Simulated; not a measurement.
**LuTe (Fm-3m): following an unstable mode**

Which phase does LuTe (Fm-3m) fall into along its unstable mode, and how much energy does it gain?

Method: DFT PBEsol, scalar-relativistic, plane waves, PAW; PAW set soft_1.

Report form: the programs' logs are mostly left out.

## Step 1: Starting point

It takes space group Fm-3m (No. 225, cubic). Conventional cell: a = 5.950 Å, b = 5.950 Å, c = 5.950 Å, α = 90.00°, β = 90.00°, γ = 90.00°. Nearest to Lu lie 6 Te at 2.97 Å. Nearest to Te lie 6 Lu at 2.97 Å. Farther neighbours and most contacts between anions are not listed.

Structure file:

```cif
data_structure
_symmetry_space_group_name_H-M 'Fm-3m'
_symmetry_Int_Tables_number 225
_cell_length_a 5.9498
_cell_length_b 5.9498
_cell_length_c 5.9498
_cell_angle_alpha 90.000
_cell_angle_beta 90.000
_cell_angle_gamma 90.000
_cell_volume 210.62
loop_
_atom_site_label
_atom_site_type_symbol
_atom_site_symmetry_multiplicity
_atom_site_Wyckoff_symbol
_atom_site_fract_x
_atom_site_fract_y
_atom_site_fract_z
_atom_site_occupancy
Lu1 Lu 4 a 0.00000 0.00000 0.00000 1
Te1 Te 4 b 0.50000 0.00000 0.00000 1
```

## Step 2: Phonons on a q mesh

The cell comes from relaxations at this level that are not shown. Stability and thermal properties need the whole zone. Linear response on a 4×4×4 q mesh gives force constants as far as a supercell of that size would.

input.yaml reads:

```yaml
crystal:
  lattice:
    - [0.0, 2.9748952335, 2.9748952335]
    - [2.9748952335, 0.0, 2.9748952335]
    - [2.9748952335, 2.9748952335, 0.0]
  atoms:
    - { symbol: Lu, position: [0.0, 0.0, 0.0] }
    - { symbol: Te, position: [0.5, 0.5, 0.5] }
kpoints:
  mp_grid: { grid: [12, 12, 12] }
hamiltonian:
  xc: pbesol
  pseudopotentials: { kind: paw, paw: { folder: soft_1 }, xc_functional: pbe }
scf:
  occupations: { method: methfessel_paxton, width: 0.2 }
output:
  eigenvalues: true
phonons:
  method: dfpt
  qmesh: [4, 4, 4]
  temperatures: { t_max: 1000, t_step: 50 }
  qpath:
    path:
      - [[0.0, 0.0, 0.0], [0.5, 0.0, 0.5], [0.625, 0.25, 0.625]]
      - [[0.375, 0.375, 0.75], [0.0, 0.0, 0.0], [0.5, 0.5, 0.5], [0.5, 0.25, 0.75], [0.5, 0.0, 0.5]]
    npoints: 10
```

The run is started by

```
dft run input.yaml --threads 4 --pin off --max-ram 10240MiB --backend cpu --events-out ev --progress --plain --runs-dir out
```

Elapsed: 8.1 min, on 4 threads of Arm Neoverse V2, shared host; peak memory 5.7 GiB; 31 min of CPU time.

This step gave:

| Quantity | Value |
| --- | --- |
| volume per atom | 26.33 Å³ |
| gap on the k-mesh | 0 eV |
| sum-rule residual before enforcement | 1.05e-4 eV/Å² |
| lowest frequency on the path | -38.76 cm⁻¹ |
| point group | m-3m |
| highest frequency on the path or at a solved wavevector | 157.6 cm⁻¹ |
| highest optical mode at the zone centre (no LO-TO term) | 152.6 cm⁻¹ |
| lowest optical zone-centre mode | 152.6 cm⁻¹ |
| lowest mode on the q mesh (acoustic modes at Γ apart) | -36.97 cm⁻¹ |

Frequencies (cm⁻¹) solved at each irreducible wavevector; negative means imaginary. Frequencies by wavevector, by row:

| q in reciprocal lattice units | star | mode 1 | mode 2 | mode 3 | mode 4 | mode 5 | mode 6 |
| --- | --- | --- | --- | --- | --- | --- | --- |
| 0 0 0 | 1 | 0 | 0 | 0 | 152.6 | 152.6 | 152.6 |
| 0 0 0.25 | 8 | 56.5 | 56.5 | 62.2 | 144.2 | 144.2 | 146.3 |
| 0 0 -0.5 | 4 | 59.5 | 87.3 | 87.3 | 128.8 | 128.8 | 140.4 |
| 0 0.25 0.25 | 6 | 23.1 | 23.1 | 80.8 | 133.6 | 153.9 | 153.9 |
| 0 0.25 -0.5 | 24 | 19.3 | 55.8 | 57.3 | 146.1 | 146.3 | 148.7 |
| 0 0.25 -0.25 | 12 | 24.8 | 67.4 | 83 | 128.3 | 136.4 | 152.3 |
| 0 -0.5 -0.5 | 3 | -37 | 6.3 | 6.3 | 153.7 | 153.7 | 157.6 |
| 0.25 -0.5 -0.25 | 6 | -15.4 | -15.4 | 70.8 | 131.6 | 154.7 | 154.7 |

Interpolated from a 4×4×4 q mesh. Phonon branches along the path, in cm⁻¹:

| point | branch 1 | branch 2 | branch 3 | branch 4 | branch 5 | branch 6 |
| --- | --- | --- | --- | --- | --- | --- |
| Γ | 0 | 0 | 0 | 153 | 153 | 153 |
| halfway | 23 | 23 | 81 | 134 | 154 | 154 |
| X | -37 | 6 | 6 | 154 | 154 | 158 |
| halfway | -38 | 28 | 29 | 152 | 152 | 157 |
| U | -37 | 49 | 52 | 146 | 146 | 155 |
| jump to K | -37 | 49 | 52 | 146 | 146 | 155 |
| halfway | 31 | 71 | 75 | 134 | 139 | 153 |
| Γ | 0 | 0 | 0 | 153 | 153 | 153 |
| halfway | 56 | 56 | 62 | 144 | 144 | 146 |
| L | 60 | 87 | 87 | 129 | 129 | 140 |
| halfway | 32 | 52 | 80 | 132 | 146 | 148 |
| W | -16 | -16 | 71 | 132 | 155 | 155 |
| halfway | -38 | 26 | 45 | 145 | 154 | 156 |
| X | -37 | 6 | 6 | 154 | 154 | 158 |

Symmetry leaves 8 wavevectors to solve. The lowest mode among them, the acoustic zeros apart, lies at q = (0, -0.5, -0.5) and is imaginary, 37.0i cm⁻¹, so the energy falls along it.

## Step 3: The mode frozen in, largest atomic shift 0 Å

The mode followed lies at q = (0.25, -0.5, -0.25) with frequency 15.5i cm⁻¹ and is 2-fold degenerate, one of the unstable modes though not the softest. At small amplitude the distorted cell has space group no. 72 by a symmetry search on the positions. The undistorted cell that holds it gives the zero of energy on the same k mesh.

System of this step: LuTe. It takes space group Fm-3m (No. 225, cubic). The conventional cell has a = 5.950 Å, b = 5.950 Å, c = 5.950 Å, α = 90.00°, β = 90.00°, γ = 90.00°. Nearest to Lu lie 6 Te at 2.97 Å. Nearest to Te lie 6 Lu at 2.97 Å. Farther neighbours and most contacts between anions are not listed.

input.yaml, the sections that differ from step 2:

```yaml
crystal:
  lattice:
    - [0.0, 0.0, -5.9497904669]
    - [5.9497904669, 0.0, 0.0]
    - [2.9748952335, -5.9497904669, -2.9748952335]
  atoms:
    - { symbol: Lu, position: [0.5, 0.5, 0.0] }
    - { symbol: Lu, position: [0.0, 0.0, 0.0] }
    - { symbol: Lu, position: [0.25, 0.75, 0.5] }
    - { symbol: Lu, position: [0.75, 0.25, 0.5] }
    - { symbol: Te, position: [0.5, 0.0, 0.0] }
    - { symbol: Te, position: [0.0, 0.5, 0.0] }
    - { symbol: Te, position: [0.25, 0.25, 0.5] }
    - { symbol: Te, position: [0.75, 0.75, 0.5] }
kpoints:
  mp_grid: { grid: [8, 8, 8] }
output:
  forces: true
  stress: true
  eigenvalues: true
# hamiltonian, scf: as in step 2
# phonons: removed
```

Run time: 19 s. Hardware: 4 threads; peak memory 1.2 GiB; 76 s of CPU time.

This step gave:

```
pressure                         : 0.07933 GPa
energy from the undistorted cell : 0 meV/atom
```

The run ends at a pressure of 0.08 GPa.

## Step 4: The mode frozen in, largest atomic shift 0.22 Å

The atoms are moved along the unstable eigenvector, the largest shift by 0.22 Å, with the cell fixed.

input.yaml, the sections that differ from step 3:

```yaml
crystal:
  lattice:
    - [0.0, 0.0, -5.9497904669]
    - [5.9497904669, 0.0, 0.0]
    - [2.9748952335, -5.9497904669, -2.9748952335]
  atoms:
    - { symbol: Lu, position: [0.4630239079, 0.5, 0.0] }
    - { symbol: Lu, position: [0.0369760921, 0.0, 0.0] }
    - { symbol: Lu, position: [0.2130239079, 0.75, 0.5] }
    - { symbol: Lu, position: [0.7869760921, 0.25, 0.5] }
    - { symbol: Te, position: [0.5319597834, 0.0, 0.0] }
    - { symbol: Te, position: [-0.0319597834, 0.5, 0.0] }
    - { symbol: Te, position: [0.2819597834, 0.25, 0.5] }
    - { symbol: Te, position: [0.7180402166, 0.75, 0.5] }
# kpoints, hamiltonian, scf, output: as in step 3
```

Elapsed: 38 s, on 4 threads; peak memory 1.6 GiB; 2.5 min of CPU time.

Numbers from this step:

* pressure: -0.1536 GPa
* energy from the undistorted cell: -1.984 meV/atom

The energy, extrapolated to zero smearing, is -1.98 meV/atom against the undistorted cell.

The run ends at a pressure of -0.15 GPa, with forces up to 0.097 eV/Å.

## Step 5: Energy along the mode, all amplitudes (two of the runs are shown above)

An imaginary frequency means negative curvature, so the energy should fall and then rise again as anharmonic terms take over.

Numbers from this step:

* depth at the lowest point sampled: 1.984 meV/atom
* largest atomic shift at that point: 0.22 Å

The energy from the parent by largest atomic shift:

| largest atomic shift (Å) | energy from the parent (meV/atom) |
| --- | --- |
| 0.000 | 0 |
| 0.040 | -0.158 |
| 0.080 | -0.618 |
| 0.140 | -1.65 |
| 0.220 | -1.98 |
| 0.320 | 5.47 |

Displacement at unit largest shift by atom:

| atom | x (Å) | y (Å) | z (Å) | size |
| --- | --- | --- | --- | --- |
| Lu1 | 0.00 | 0.00 | 1.00 | 1.00 |
| Lu2 | 0.00 | 0.00 | -1.00 | 1.00 |
| Lu3 | 0.00 | 0.00 | 1.00 | 1.00 |
| Lu4 | 0.00 | 0.00 | -1.00 | 1.00 |
| Te5 | 0.00 | 0.00 | -0.86 | 0.86 |
| Te6 | 0.00 | 0.00 | 0.86 | 0.86 |
| Te7 | 0.00 | 0.00 | -0.86 | 0.86 |
| Te8 | 0.00 | 0.00 | 0.86 | 0.86 |

The lowest of the steps tried is at 0.22 Å, 1.98 meV/atom below the parent; the bottom of the well need not coincide with a step.

## Step 6: Relaxing from the distorted cell

Starting from the lowest point found, all atoms and the cell are let go, so that strain and other modes of the same symmetry can join in.

input.yaml, as its differences from that of step 4:

```diff
@@ -25 +25,10 @@
   eigenvalues: true
+  write_density: true
+  write_potential: true
+  elf: true
+  volumetric_format: npy
+relax:
+  adjacent_minimum: "off"
+  f_tol: 0.002
+  max_steps: 120
+  cell: { stress_tol: 0.03 }
```

Wall time 9.3 min (4 threads); peak memory 1.7 GiB.

Step by step:

| step | energy less that of the first step (eV) | largest force component (eV/Å) | pressure (GPa) | volume (Å³) |
| --- | --- | --- | --- | --- |
| 1 | 0.0000 | 0.0882 | -0.15 | 210.62 |
| 2 | -0.0091 | 0.1222 | 0.28 | 209.43 |
| 3 | -0.0797 | 0.1818 | 0.51 | 208.72 |
| 4 | -0.1615 | 0.1681 | 1.14 | 206.34 |
| 5 | -0.2534 | 0.0612 | -0.18 | 209.66 |
| 6 | -0.3303 | 0.1441 | -0.53 | 209.76 |
| 7 | -0.2963 | 0.2375 | 0.95 | 207.39 |
| 8 | -0.3527 | 0.0466 | -0.22 | 209.12 |
| 9 | -0.3601 | 0.0130 | -0.04 | 208.39 |
| 10 | -0.3607 | 0.0099 | -0.03 | 208.15 |
| 11 | -0.3607 | 0.0019 | 0.02 | 208.07 |
| 12* | -0.3607 | 0.0015 | 0.01 | 208.07 |

Relaxation steps marked * repeat the geometry before them on a plane-wave basis chosen anew for their cell, so energy and pressure can jump there. Relaxation step 7 was tried and not accepted.

The run keeps the 8 symmetry operations that it works with, so distortions that break them were not tested.

| cell as run | before | after | change |
| --- | --- | --- | --- |
| a (Å) | 5.950 | 5.777 | -2.9 % |
| b (Å) | 5.950 | 5.777 | -2.9 % |
| c (Å) | 7.287 | 7.454 | +2.3 % |
| α (°) | 65.91 | 67.20 | +2.0 % |
| β (°) | 65.91 | 67.20 | +2.0 % |
| volume (Å³/atom) | 26.33 | 26.01 | -1.2 % |

The atoms that moved most (Å, as changes of fractional coordinates times the final cell):

| atom | dx | dy | dz | length |
| --- | --- | --- | --- | --- |
| Lu3 | 0.000 | 0.436 | -0.213 | 0.485 |
| Lu2 | 0.000 | -0.436 | 0.213 | 0.485 |
| Lu1 | 0.000 | -0.436 | -0.213 | 0.485 |
| Lu4 | 0.000 | 0.436 | 0.213 | 0.485 |
| Te6 | 0.000 | 0.313 | -0.184 | 0.363 |
| Te7 | 0.000 | -0.313 | 0.184 | 0.363 |
| Te5 | 0.000 | 0.313 | 0.184 | 0.363 |
| Te8 | 0.000 | -0.313 | -0.184 | 0.363 |

The relaxed structure:

```xyz
8
Lattice="0.0000 0.0000 -5.7766 5.7767 0.0000 0.0000 2.8883 -6.2354 -2.8883" Properties=species:S:1:pos:R:3 pbc="T T T"
Lu    2.8883   -0.4357   -2.8879
Lu    0.0000   -0.4357   -0.0004
Lu    5.7767   -2.6820   -2.8879
Lu    2.8883   -2.6820   -5.7770
Te    0.0000    0.3131   -2.8887
Te    2.8883    0.3131    0.0004
Te    2.8883   -3.4308   -2.8887
Te    5.7767   -3.4308   -5.7763
```

This step gave:

- pressure: 0.01496 GPa
- volume per atom: 26.01 Å³

Electrostatic potential energy in the ab plane at fractional z = 0.070, with atoms of Lu within 0.2 Å of it. With pseudopotentials it is smooth inside the atoms' cores, unlike the true potential.

Ten even steps from '0' (-66 eV) to '9' (16 eV), each cell a mean:
```
0379986557998510
1589997668999731
6899998889999875
8999999999999998
9999999999999999
9999998788999999
7899985346899987
6799861004899865
5799851003799865
6899963115899876
8999986568999998
9999999889999999
9999999999999999
8899999999999987
4789998778999853
0489986567998610
```
Columns run along a (5.8 Å; values clipped at the 3rd and 97th percentile), rows up along b (5.8 Å). Atoms in or near the plane, at fractional coordinates: Lu at (0.46, 0.47), Lu at (0.97, 0.97).

ELF in the ab plane at fractional z = 0.070, with atoms of Lu within 0.2 Å of it. It is the smooth field of the valence electrons, not physical close to the nuclei.

Ten even steps from '0' (0.08) to '9' (0.84), each cell a mean:
```
9931664335731698
9711675446730499
6201576667630146
1001356665420001
3321111111112333
7652001220014677
5663027985015765
4573069998216643
3563179899216643
4673059997116654
6763015762015776
6542000100013566
1111233333211111
2001467776520013
8401576556630279
9821664345731699
```
Columns run along a (5.8 Å), rows up along b (5.8 Å). Atoms in or near the plane, at fractional coordinates: Lu at (0.46, 0.47), Lu at (0.97, 0.97).

Valence density in the ab plane at fractional z = 0.070, with atoms of Lu within 0.2 Å of it. It is the smooth field of the valence electrons, not physical close to the nuclei.

Ten steps, logarithmic in the rise over the least value, from '_' (0 e/Å³) to '@' (39 e/Å³), each cell a mean:
```
@@++::____..::----....__..==##@@
##==..____....::::..______--**##
--..________........______..--==
______________________________..
________________________________
..__________......____________..
....______..==++++--______......
::....____--##@@%%++..____..::--
::....__..==##@@@@++..____..::--
::..______::**####==..____....::
....______..::----..________....
______________..________________
________________________________
..____________....__________..::
++::______..........______..==++
%%++..____..::::::....____--##@@
```
Columns run along a (5.8 Å), rows up along b (5.8 Å). Atoms in or near the plane, at fractional coordinates: Lu at (0.46, 0.47), Lu at (0.97, 0.97).

The distorted start has space group Ibam; the relaxation ends in P4/nmm.

## Step 7: The new phase in its own primitive cell

The relaxed structure is symmetrised, reduced to its primitive cell and relaxed tightly, as its phonons need.

System of this step: LuTe (P4/nmm). It takes space group P4/nmm (No. 129, tetragonal). The conventional cell has a = 4.085 Å, b = 4.085 Å, c = 6.235 Å, α = 90.00°, β = 90.00°, γ = 90.00°. Lu has 6 Te at 2.98 to 3.24 Å nearest. Nearest to Te lie 6 Lu at 2.98 to 3.24 Å. Farther neighbours and most contacts between anions are not listed.

input.yaml, the sections that differ from step 6:

```yaml
crystal:
  lattice:
    - [4.0847066713, 0.0, 0.0]
    - [0.0, 4.0847066713, 0.0]
    - [0.0, 0.0, 6.2353535839]
  atoms:
    - { symbol: Lu, position: [0.5, 0.0, 0.6801214921] }
    - { symbol: Lu, position: [0.0, 0.5, 0.3198785079] }
    - { symbol: Te, position: [0.0, 0.5, 0.8002136089] }
    - { symbol: Te, position: [0.5, 0.0, 0.1997863911] }
kpoints:
  mp_grid: { grid: [10, 10, 8] }
output:
  forces: true
  stress: true
  eigenvalues: true
relax:
  adjacent_minimum: "off"
  f_tol: 0.001
  max_steps: 60
  cell: { stress_tol: 0.01 }
# hamiltonian, scf: as in step 6
```

Elapsed: 57 s, on 4 threads; peak memory 0.75 GiB.

The steps of the relaxation:

| step | energy less that of the first step (eV) | largest force component (eV/Å) | pressure (GPa) | volume (Å³) |
| --- | --- | --- | --- | --- |
| 1 | 0.0000 | 0.0079 | 0.01 | 104.04 |
| 2 | -0.0001 | 0.0160 | 0.01 | 104.01 |
| 3 | -0.0001 | 0.0039 | 0.00 | 104.05 |
| 4 | -0.0001 | 0.0011 | 0.00 | 104.06 |
| 5 | -0.0001 | 0.0002 | 0.00 | 104.07 |
| 6* | -0.0001 | 0.0002 | 0.00 | 104.07 |

Relaxation steps marked * repeat the geometry before them on a plane-wave basis chosen anew for their cell, so energy and pressure can jump there.

The run keeps the 16 symmetry operations that it works with, so distortions that break them were not tested.

| conventional cell, symmetrised | before | after | change |
| --- | --- | --- | --- |
| a (Å) | 4.085 | 4.082 | -0.1 % |
| b (Å) | 4.085 | 4.082 | -0.1 % |
| c (Å) | 6.235 | 6.247 | +0.2 % |
| volume (Å³/atom) | 26.01 | 26.02 | +0.0 % |

Final coordinates:

```xyz
4
Lattice="4.0815 0.0000 0.0000 0.0000 4.0815 0.0000 0.0000 0.0000 6.2468" Properties=species:S:1:pos:R:3 pbc="T T T"
Lu    2.0408    0.0000    4.2449
Lu    0.0000    2.0408    2.0019
Te    0.0000    2.0408    5.0000
Te    2.0408    0.0000    1.2469
```

Numbers from this step:

- pressure: 2.26e-4 GPa
- volume per atom: 26.02 Å³

The largest force component left is 0.17 meV/Å and the pressure is 0.000 GPa, within the tolerances set. The cell now holds 26.02 Å³/atom.

## Step 8: Modes of the new phase, k-mesh 10×10×8

A relaxed structure may still be a saddle point, so its zone-centre modes are computed. No field response is asked, since the mesh shows no gap.

input.yaml, the sections that differ from step 7:

```yaml
crystal:
  lattice:
    - [4.0815412982, 0.0, 0.0]
    - [0.0, 4.0815412982, 0.0]
    - [0.0, 0.0, 6.2468490753]
  atoms:
    - { symbol: Lu, position: [0.5, 0.0, 0.6795312387] }
    - { symbol: Lu, position: [0.0, 0.5, 0.3204687613] }
    - { symbol: Te, position: [0.0, 0.5, 0.8003956853] }
    - { symbol: Te, position: [0.5, 0.0, 0.1996043147] }
output:
  eigenvalues: true
phonons:
  method: dfpt
# kpoints, hamiltonian, scf: as in step 7
# relax: removed
```

The job ended after 2.1 min (4 threads; peak memory 2.9 GiB).

This step gave:

```yaml
sum_rule_residual_before_enforcement: 3.98e-4 eV/Å²
point_group: 4/mmm
highest_optical_mode_at_the_zone_centre_no_lo_to_term: 152.7 cm⁻¹
lowest_optical_zone_centre_mode: 49.5 cm⁻¹
```

Patterns of degenerate modes are one choice out of their space. Modes at Γ, with each element's share of the kinetic energy:

| mode | frequency (cm⁻¹) | symmetry | Lu % | Te % |
| --- | --- | --- | --- | --- |
| 1 | 0.0 | acoustic | 58 | 42 |
| 2 | 0.0 | acoustic | 58 | 42 |
| 3 | 0.0 | acoustic | 58 | 42 |
| 4 | 49.5 | Eg | 58 | 42 |
| 5 | 49.5 | Eg | 58 | 42 |
| 6 | 89.9 | A1g | 72 | 28 |
| 7 | 133.7 | A1g | 28 | 72 |
| 8 | 142.9 | A2u | 42 | 58 |
| 9 | 146.1 | Eu | 42 | 58 |
| 10 | 146.1 | Eu | 42 | 58 |
| 11 | 152.7 | Eg | 42 | 58 |
| 12 | 152.7 | Eg | 42 | 58 |

Displacements in mode 4 (49.5 cm⁻¹), the largest set to 1:
```
Lu1  1.00  0.00  0.00
Lu2 -1.00  0.00  0.00
Te3  1.00  0.00  0.00
Te4 -1.00  0.00  0.00
```

Displacements in mode 11 (152.7 cm⁻¹), the largest set to 1:
```
Lu1 -0.73  0.00  0.00
Lu2  0.73  0.00  0.00
Te3  1.00  0.00  0.00
Te4 -1.00  0.00  0.00
```

Before it was imposed, the acoustic sum rule was missed by 4.0e-4 eV/Å². Small misses are needed for a sound result but don't prove that mesh and cutoff are converged. The lowest optical mode is real, 49.5 cm⁻¹.

## Step 9: What came out

- unstable mode of the parent: q = (0.25, -0.5, -0.25), 16i cm⁻¹
- depth at the lowest point sampled: 1.98 meV/atom
- largest atomic shift at that point: 0.22 Å
- space group reached (within 0.01 Å): P4/nmm
- energy gained over the parent (first relaxation, on the mesh of the frozen mode): 47.3 meV/atom
- volume per atom, phase reached: 26.0 Å³
- lowest optical zone-centre mode, phase reached: 49.5 cm⁻¹
- highest optical mode at the zone centre (no LO-TO term), phase reached: 153 cm⁻¹

From this start the structure relaxes into P4/nmm, 47.3 meV/atom below the parent. At the parent's cell the well is 1.984 meV/atom deep on the steps tried, with its lowest point at a shift of 0.22 Å. Relaxing atoms and cell changes the gain by +45.35 meV/atom against the lowest step (energies at zero smearing). Most of the total comes from this relaxation. The frozen pattern makes up only 0 % of the final shifts of the atoms, so other modes or strain give most of the change. The new phase has no imaginary mode at the zone centre of its cell; other wavevectors were not checked. Of the 3 patterns followed to their end from this parent, this one reaches the lowest energy. Each path keeps the symmetry of its pattern, so a lower phase may lie along a pattern not tried. With no gap, or one that is small against the smearing, the frequencies hang on the k mesh and the smearing, most of all near Kohn anomalies. The phonon runs are without spin polarisation, although the cell has an odd electron count. Spin-orbit coupling is left out, which can matter for the heavy elements here. The PAW files were made for PBE and serve the other functionals too. A phonon run warned that its eigensolver left some bands unconverged in a pass.

[Logs are printed without paths, hosts, clocks, repeated set-up lines and the standing remarks that a program may print on its own settings, such as how far it seeks lower states.]

[Hosts, paths, dates, database ids (printed as entryN), source tags and the programs' standing remarks are cut or masked in the printed files.]
